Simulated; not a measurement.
# Magnetic state of CuO (Tenorite) from several starts, part 3 of 3

Does CuO (Tenorite) prefer parallel or opposed moments?

Plane-wave spin-polarised DFT; first run at PBE with U = 6 eV on Cu d; each input names its own settings.

So far, largest site moment (μB): step 2 (order 1, typed as ferro ++) 0.628; step 7 (order 6, typed as antiferro q=(0,1/2,1/2) +−−+) 0.561; step 8 (order 7, typed as antiferro q=(1/2,1/2,0) +−+−) 0.561; step 9 (run 8 (antiferro +−)) 0.555; step 10 (start 9: antiferro q=(0,1/2,1/2) +−+−) 0.602.

### 11. Order 10, typed as antiferro q=(1/2,1/2,0) +−−+

Level of this step: PBE with U = 6 eV on Cu d; plane-wave spin-polarised DFT, collinear, PAW, self-consistent single point; PAW set soft_1.

The same order again, its shells started from the orbital state of the lowest run.

input.yaml reads:

```yaml
crystal:
  lattice:
    - [4.6837, -3.4226, 0.0]
    - [4.6837, 0.0, 0.0]
    - [-0.8500274268, 0.0, 5.0578693947]
  atoms:
    - { symbol: Cu, position: [0.75, 0.5, 0.0], spin: 1.0 }
    - { symbol: Cu, position: [0.25, 0.5, 0.0], spin: -1.0 }
    - { symbol: Cu, position: [0.25, 0.0, 0.5], spin: -1.0 }
    - { symbol: Cu, position: [0.75, 0.0, 0.5], spin: 1.0 }
    - { symbol: O, position: [0.0816, 0.4184, 0.25] }
    - { symbol: O, position: [0.5816, 0.4184, 0.25] }
    - { symbol: O, position: [0.9184, 0.5816, 0.75] }
    - { symbol: O, position: [0.4184, 0.5816, 0.75] }
magnetization:
  spin_polarized: true
kpoints:
  mp_grid: { grid: [4, 8, 8] }
hamiltonian:
  xc: pbe
  hubbard:
    occupation_matrices:
      a0_more:
        matrix:
          - [0.9964, -0.001, -0.0016, -0.0008, 0.0033]
          - [-0.001, 0.9906, 0.0049, -0.0021, 0.0025]
          - [-0.0016, 0.0049, 0.9908, 0.0004, 0.0035]
          - [-0.0008, -0.0021, 0.0004, 0.9966, 0.0027]
          - [0.0033, 0.0025, 0.0035, 0.0027, 0.9878]
      a0_less:
        matrix:
          - [0.9958, 0.0028, -0.0034, -0.0001, 0.0045]
          - [0.0028, 0.6788, 0.2272, -0.0975, -0.0327]
          - [-0.0034, 0.2272, 0.8329, 0.0688, 0.029]
          - [-0.0001, -0.0975, 0.0688, 0.9663, -0.0086]
          - [0.0045, -0.0327, 0.029, -0.0086, 0.983]
      a1_more:
        matrix:
          - [0.9965, -0.0004, 0.0016, -0.0006, -0.0035]
          - [-0.0004, 0.9891, -0.0057, -0.0034, -0.0024]
          - [0.0016, -0.0057, 0.9906, -0.0006, 0.0035]
          - [-0.0006, -0.0034, -0.0006, 0.9958, -0.0024]
          - [-0.0035, -0.0024, 0.0035, -0.0024, 0.9877]
      a1_less:
        matrix:
          - [0.9959, 0.0066, 0.0067, 0.0011, -0.0044]
          - [0.0066, 0.6814, -0.2284, -0.1006, 0.0333]
          - [0.0067, -0.2284, 0.8297, -0.0726, 0.0297]
          - [0.0011, -0.1006, -0.0726, 0.9643, 0.0088]
          - [-0.0044, 0.0333, 0.0297, 0.0088, 0.9832]
    sites:
      - { site: 0, l: d, u_eff: 6.0, starting_ns: [{ spin: up, occupation_matrix: a0_more }, { spin: down, occupation_matrix: a0_less }] }
      - { site: 1, l: d, u_eff: 6.0, starting_ns: [{ spin: up, occupation_matrix: a0_less }, { spin: down, occupation_matrix: a0_more }] }
      - { site: 2, l: d, u_eff: 6.0, starting_ns: [{ spin: up, occupation_matrix: a1_less }, { spin: down, occupation_matrix: a1_more }] }
      - { site: 3, l: d, u_eff: 6.0, starting_ns: [{ spin: up, occupation_matrix: a1_more }, { spin: down, occupation_matrix: a1_less }] }
    projectors: ortho-atomic
  pseudopotentials: { kind: paw, paw: { folder: soft_1 } }
scf:
  occupations: { method: fermi_dirac, width: 0.05 }
  lower_state_search: "off"
checkpoint:
  write: ground.run
  compress: false
  write_wavefunctions: false
  write_every: 100000
```

Command:

```
$ dft run input.yaml --threads 4 --pin off --max-ram 8192MiB --backend cpu --events-out ev --progress --plain --runs-dir out
```

Numbers of over 12 decimals in the logs are rounded to 6 here.

Log:

```text
[...]
Crystal: 8 atoms, lattice volume = 81.080 Å³
Basis set: ecut = 420 eV, 1593 PW (Γ)
Bands: 63, of which v1, the nominal top of the filled ones, is band 50 counted from 1 (49 counted from 0)
Symmetry: 2 space group operations
k-points: 132 of 256
[...]
Starting moments: Σ|m| = 4 μB on 4 of 8 sites
[...]
Free energy (F): -28760.270113 eV
[...]
Internal energy: -28760.264791 eV  (E = F + TS)
E sigma→0 (E₀):  -28760.267452 eV
Entropy (-TS):   -0.005322 eV (-0.665 meV/atom)
Fermi energy:    11.682787 eV
[...]
--- Specified on-site occupations, and those of the state reported ---
  electrons in the specified blocks: 37.6664 specified, 37.5879 found
[...]
Occupation matrices written to <dir>
[key lines of the parts left out:]
SCF converged after 23 iterations
Magnetization: 0.0000 μB (50.0000 up, 50.0000 down)
```

Run time: 17 s. Hardware: 4 threads of Intel Xeon at 2.60GHz (Ice Lake), shared host; peak memory 1.2 GiB.

The run ends antiferromagnetic, with moments up to 0.603 μB, 4.53 meV an atom below the first run in free energy.

It ends on the same state as the earlier run of this order.

### 12. Order 11, typed as ferro ++

The same order again, its shells started from the orbital state of the lowest run.

input.yaml, as its differences from that of step 11:

```diff
@@ -2,13 +2,9 @@
   lattice:
-    - [4.6837, -3.4226, 0.0]
-    - [4.6837, 0.0, 0.0]
+    - [2.34185, -1.7113, 0.0]
+    - [2.34185, 1.7113, 0.0]
     - [-0.8500274268, 0.0, 5.0578693947]
   atoms:
-    - { symbol: Cu, position: [0.75, 0.5, 0.0], spin: 1.0 }
-    - { symbol: Cu, position: [0.25, 0.5, 0.0], spin: -1.0 }
-    - { symbol: Cu, position: [0.25, 0.0, 0.5], spin: -1.0 }
-    - { symbol: Cu, position: [0.75, 0.0, 0.5], spin: 1.0 }
-    - { symbol: O, position: [0.0816, 0.4184, 0.25] }
+    - { symbol: Cu, position: [0.0, 0.5, 0.0], spin: 1.0 }
+    - { symbol: Cu, position: [0.5, 0.0, 0.5], spin: 1.0 }
     - { symbol: O, position: [0.5816, 0.4184, 0.25] }
-    - { symbol: O, position: [0.9184, 0.5816, 0.75] }
     - { symbol: O, position: [0.4184, 0.5816, 0.75] }
@@ -17,3 +13,3 @@
 kpoints:
-  mp_grid: { grid: [4, 8, 8] }
+  mp_grid: { grid: [8, 8, 8] }
 hamiltonian:
@@ -52,5 +48,3 @@
       - { site: 0, l: d, u_eff: 6.0, starting_ns: [{ spin: up, occupation_matrix: a0_more }, { spin: down, occupation_matrix: a0_less }] }
-      - { site: 1, l: d, u_eff: 6.0, starting_ns: [{ spin: up, occupation_matrix: a0_less }, { spin: down, occupation_matrix: a0_more }] }
-      - { site: 2, l: d, u_eff: 6.0, starting_ns: [{ spin: up, occupation_matrix: a1_less }, { spin: down, occupation_matrix: a1_more }] }
-      - { site: 3, l: d, u_eff: 6.0, starting_ns: [{ spin: up, occupation_matrix: a1_more }, { spin: down, occupation_matrix: a1_less }] }
+      - { site: 1, l: d, u_eff: 6.0, starting_ns: [{ spin: up, occupation_matrix: a1_more }, { spin: down, occupation_matrix: a1_less }] }
     projectors: ortho-atomic
```

Log:

```text
[...]
Crystal: 4 atoms, lattice volume = 40.540 Å³
Basis set: ecut = 420 eV, 787 PW (Γ)
Bands: 32, of which v1, the nominal top of the filled ones, is band 25 counted from 1 (24 counted from 0)
Symmetry: 2 space group operations
k-points: 260 of 512
[...]
Starting moments: Σ|m| = 2 μB on 2 of 4 sites
[...]
Free energy (F): -14380.116932 eV
[...]
Internal energy: -14380.113568 eV  (E = F + TS)
E sigma→0 (E₀):  -14380.115250 eV
Entropy (-TS):   -0.003364 eV (-0.841 meV/atom)
Fermi energy:    11.545106 eV
[...]
--- Specified on-site occupations, and those of the state reported ---
  electrons in the specified blocks: 18.8332 specified, 18.7761 found
[...]
Occupation matrices written to <dir>
[key lines of the parts left out:]
SCF converged after 23 iterations
Magnetization: 1.9682 μB (25.9841 up, 24.0159 down)
```

Run time: 13 s. Hardware: 4 threads; peak memory 0.8 GiB; 50 s of CPU time.

The run ends ferromagnetic, with moments up to 0.628 μB.

It ends on the same state as the earlier run of this order.

### 13. Energies of the orders

Lowest of the starts tried; no proof of the ground state. Ranking, by row:

```csv
typed order,final state,order kept,energy over the lowest (meV an atom),energy (meV a magnetic atom),largest moment (μB),net moment (μB a cell),atoms
"antiferro q=(0,1/2,1/2) +--+",antiferromagnetic,yes,0,0,0.561,0,8
"antiferro q=(1/2,1/2,0) +-+-",antiferromagnetic,yes,2.676,5.353,0.561,0,8
antiferro +-,antiferromagnetic,yes,7.082,14.16,0.555,0,4
"antiferro q=(0,1/2,1/2) +-+-",antiferromagnetic,yes,35.56,71.12,0.602,0,8
"antiferro q=(1/2,1/2,0) +--+",antiferromagnetic,yes,37.73,75.45,0.603,0,8
ferro ++,ferromagnetic,yes,42.26,84.52,0.628,1.968,4
```

### 14. Results

```yaml
lowest_state_found: antiferromagnetic (typed antiferro q=(0,1/2,1/2) +−−+)
largest_site_moment_in_that_state: 0.561 μB
net_moment_a_cell_in_that_state: 0 μB
next_state: antiferromagnetic, 5.35 meV a magnetic atom higher
```

Of the runs that finished, the antiferromagnetic state from the start «antiferro q=(0,1/2,1/2) +−−+» lies lowest, with moments up to 0.561 μB, 5.4 meV a magnetic atom below the next, another antiferromagnetic state. The moment on Cu1 and its copies runs from 0.56 to 0.628 μB over the orders, a modest change.

What this leaves open: Only free energies at a smearing of 0.05 eV are compared; with states at the Fermi level the differences shift at zero width. Only 6 distinct collinear end states were compared; further patterns, canted and longer-period orders are not in the ranking. The cell is a database entry; whether it is the phase that this substance takes at low temperature was not checked, so the results belong to this structure alone. The program's own search for lower states was off in the run that this rests on.

[Logs and program files are shortened in this print: banners, set-up blocks, solver, clock and traceback lines can be left out without a mark of their own.]

[Logs are printed without paths, hosts, clocks, repeated set-up lines and the standing remarks that a program may print on its own settings, such as how far it seeks lower states.]

[Hosts, paths, dates, database ids (printed as entryN), source tags and the programs' standing remarks are cut or masked in the printed files.]

[Where a cell is said to come from a database of computed structures, the database is the Materials Project.]
